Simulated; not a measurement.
**CsPbBr3 (Pm-3m): converging the G0W0 gap**

How do accuracy and time trade against each other in G0W0 on CsPbBr3 (Pm-3m)?

Main program and level: unnamed code; G0W0 on PBE, plane waves, PAW.

Report form: the programs' logs are mostly left out.

## Step 1: The starting structure

It takes space group Pm-3m (No. 221, cubic). Conventional cell: a = 5.870 Å, b = 5.870 Å, c = 5.870 Å, α = 90.00°, β = 90.00°, γ = 90.00°. Cs has 12 Br at 4.15 Å nearest. Pb has 6 Br at 2.94 Å nearest. Nearest to Br lie 2 Pb at 2.94 Å and 4 Cs at 4.15 Å. Farther neighbours and most contacts between anions are not listed.

The cell and positions come from the Crystallography Open Database and are kept as given unless a step says otherwise. Spin-orbit coupling is left out unless a step names it.

## Step 2: 459 empty bands, screening to 100 eV

G0W0 replaces the xc potential by the self-energy, built once from these orbitals. Only a window of levels is corrected, while the sums run over the empty bands that the input names. This step takes hard PAW files.

The input, input.yaml:

```yaml
crystal:
  lattice:
    - [5.87, 0.0, 0.0]
    - [0.0, 5.87, 0.0]
    - [0.0, 0.0, 5.87]
  atoms:
    - { symbol: Cs, position: [0.0, 0.0, 0.0] }
    - { symbol: Pb, position: [0.5, 0.5, 0.5] }
    - { symbol: Br, position: [0.0, 0.5, 0.5] }
    - { symbol: Br, position: [0.5, 0.0, 0.5] }
    - { symbol: Br, position: [0.5, 0.5, 0.0] }
kpoints:
  mp_grid: { grid: [4, 4, 4] }
hamiltonian:
  xc: pbe
  pseudopotentials: { kind: paw, source: dft }
scf:
  occupations: { method: fixed }
gw:
  n_empty_bands: 459
  ecut_chi: 100.0
  qp_bands: [v2, c2]
  qp_kpoints: band_edges
  screening: { model: contour_deformation }
```

Run with:

```
$ dft run input.yaml --threads 4 --pin off --max-ram 138240MiB --backend cuda --events-out ev --progress --plain --runs-dir out --devices 1 --max-vram 26GiB
```

Wall time 19 s (1 × NVIDIA H100 80GB HBM3 (shared by 3 runs) with 4 threads of AMD EPYC 7R13 (Zen 3), shared host); peak memory 2.4 GiB; 33 s of CPU time.

Numbers from this step:

| Property | Result |
| --- | --- |
| bands summed | 500 |
| RPA ε∞ on this mesh (eigenvalues) | 5.701, 5.701, 5.701 |
| plane waves in the screening matrix | 461 |
| q-points in the mesh | 64 |
| G0W0 gap on the mesh | 2.431 eV |
| k of the valence top | -0.5, -0.5, -0.5 |
| k of the conduction bottom | -0.5, -0.5, -0.5 |
| starting gap on the mesh | 1.531 eV |
| Z at the valence top | 0.7744 |
| Z at the conduction bottom | 0.7917 |
| least direct G0W0 gap on the computed points | 2.431 eV |

The gap on the mesh goes from 1.53 eV to 2.43 eV, a correction of +0.90 eV. Between the two edge states, bare exchange in place of the xc potential would open the gap by 5.00 eV, and correlation takes back 4.10 eV.

## Step 3: 929 empty bands, screening to 160 eV

Another rung: the empty bands reach about as high as the screening cutoff, so the two stay in balance.

Changes to input.yaml since step 2:

```diff
@@ -19,4 +19,4 @@
 gw:
-  n_empty_bands: 459
-  ecut_chi: 100.0
+  n_empty_bands: 929
+  ecut_chi: 160.0
   qp_bands: [v2, c2]
```

Wall time 34 s (1 × NVIDIA H100 80GB HBM3 (shared by 3 runs) with 4 threads); peak memory 4.2 GiB.

This step gave:

- bands summed: 970
- RPA ε∞ on this mesh (eigenvalues): 5.697, 5.697, 5.697
- plane waves in the screening matrix: 925
- q-points in the mesh: 64
- G0W0 gap on the mesh: 2.563 eV
- k of the valence top: -0.5, -0.5, -0.5
- k of the conduction bottom: -0.5, -0.5, -0.5
- starting gap on the mesh: 1.531 eV
- Z at the valence top: 0.7728
- Z at the conduction bottom: 0.7913
- least direct G0W0 gap on the computed points: 2.563 eV

Against the run with 4×4×4 mesh, 459 empty bands, screening to 100 eV, hard PAW files, the gap moves by +0.13 eV.

## Step 4: 1602 empty bands, screening to 230 eV

Changes to input.yaml since step 3:

```diff
@@ -19,4 +19,4 @@
 gw:
-  n_empty_bands: 929
-  ecut_chi: 160.0
+  n_empty_bands: 1602
+  ecut_chi: 230.0
   qp_bands: [v2, c2]
```

Run time: 74 s. Hardware: 1 × NVIDIA H100 80GB HBM3 (shared by 3 runs) with 4 threads; peak memory 8.2 GiB; 2.5 min of CPU time.

This step gave:

- bands summed: 1643
- RPA ε∞ on this mesh (eigenvalues): 5.697, 5.697, 5.697
- plane waves in the screening matrix: 1575
- G0W0 gap on the mesh: 2.644 eV
- k of the valence top: -0.5, -0.5, -0.5
- k of the conduction bottom: -0.5, -0.5, -0.5
- starting gap on the mesh: 1.531 eV
- least direct G0W0 gap on the computed points: 2.644 eV

Against the run with 4×4×4 mesh, 929 empty bands, screening to 160 eV, hard PAW files, the gap moves by +0.08 eV.

## Step 5: 2629 empty bands, screening to 320 eV

Changes to input.yaml since step 4:

```diff
@@ -19,4 +19,4 @@
 gw:
-  n_empty_bands: 1602
-  ecut_chi: 230.0
+  n_empty_bands: 2629
+  ecut_chi: 320.0
   qp_bands: [v2, c2]
```

The job ended after 19 min (1 × NVIDIA H100 80GB HBM3 (shared by 3 runs) with 4 threads; peak memory 18 GiB).

Numbers from this step:

| Property | Result |
| --- | --- |
| bands summed | 2670 |
| RPA ε∞ on this mesh (eigenvalues) | 5.696, 5.696, 5.696 |
| plane waves in the screening matrix | 2601 |
| G0W0 gap on the mesh | 2.687 eV |
| k of the valence top | -0.5, -0.5, -0.5 |
| k of the conduction bottom | -0.5, -0.5, -0.5 |
| starting gap on the mesh | 1.531 eV |
| least direct G0W0 gap on the computed points | 2.687 eV |

Against the run with 4×4×4 mesh, 1602 empty bands, screening to 230 eV, hard PAW files, the gap moves by +0.04 eV.

## Step 6: Side by side

Times are wall times on 1 × NVIDIA H100 80GB HBM3 (shared by 3 runs) with 4 threads of AMD EPYC 7R13 (Zen 3), shared host, good to a factor of about two.

```csv
mesh,files,frequency,bands summed,cutoff (eV),start (eV),G0W0 (eV),time,host memory (GiB)
4×4×4,hard PAW,contour deformation,500,100,1.531,2.431,19 s,2.4
4×4×4,hard PAW,contour deformation,970,160,1.531,2.563,34 s,4.2
4×4×4,hard PAW,contour deformation,1643,230,1.531,2.644,74 s,8.2
4×4×4,hard PAW,contour deformation,2670,320,1.531,2.687,19 min,18
```

The parts of the quasiparticle energy at the two band edges (eV; QP = start + Σx + Σc − Vxc):

```csv
run,edge,start,Σx,Σc,Vxc,Z,QP
500 bands,valence top,5.22,-19.17,0.87,-17.74,0.77,4.67
500 bands,conduction bottom,6.75,-8.13,-3.23,-11.70,0.79,7.10
970 bands,valence top,5.22,-19.17,0.63,-17.74,0.77,4.42
970 bands,conduction bottom,6.75,-8.13,-3.34,-11.70,0.79,6.99
1643 bands,valence top,5.22,-19.17,0.49,-17.74,0.77,4.29
1643 bands,conduction bottom,6.75,-8.13,-3.39,-11.70,0.79,6.93
2670 bands,valence top,5.22,-19.17,0.41,-17.74,0.77,4.21
2670 bands,conduction bottom,6.75,-8.13,-3.43,-11.70,0.79,6.90
```

## Step 7: What came out

```json
{
  "500 bands, 100 eV": "2.431 eV",
  "970 bands, 160 eV": "2.563 eV",
  "1643 bands, 230 eV": "2.644 eV",
  "2670 bands, 320 eV": "2.687 eV",
  "estimated limit in bands and cutoff": "2.76 eV",
  "mesh and start": "4×4×4, PBE"
}
```

What this shows: A line in one over the bands through the two highest rungs gives 2.76 eV, +0.07 eV from the top rung; the pair below gives 2.76 eV, in fair agreement. The rungs stand 0.32 eV (500 bands), 0.19 eV (970 bands), 0.11 eV (1643 bands) and 0.07 eV (2670 bands) from it. From 500 to 2670 bands the gap moves by +0.26 eV while the time grows 60-fold. Σc changes by −0.46 eV at the valence top and −0.20 eV at the conduction bottom, so the valence edge carries most of the change. The cheapest rung within 0.1 eV of this estimate is that with 2670 bands (19 min). Gaps are over the mesh's points; an edge off the mesh would be missed. Where an edge is built on 6p states of lead, bismuth or thallium, scalar-relativistic gaps usually stand too wide, by a few tenths to over one eV. This is the ideal cubic cell; many perovskites, halides above all, are cubic only on average, and local tilts or off-centring can widen the gap. The many-body steps are scalar-relativistic: spin-orbit coupling is not in them.

[Paths, hosts, dates, memory and timing lines, banners, echoed tables and standing remarks are left out of the program output.]

[Logs are printed without paths, hosts, clocks, repeated set-up lines and the standing remarks that a program may print on its own settings, such as how far it seeks lower states.]

[Runs of the session that timed out or met a known fault of the program may be left out.]

[Cells called generated may have been cut or substituted from an entry of the Crystallography Open Database or the Materials Project.]

[Hosts, paths, dates, database ids (printed as entryN), source tags and the programs' standing remarks are cut or masked in the printed files.]
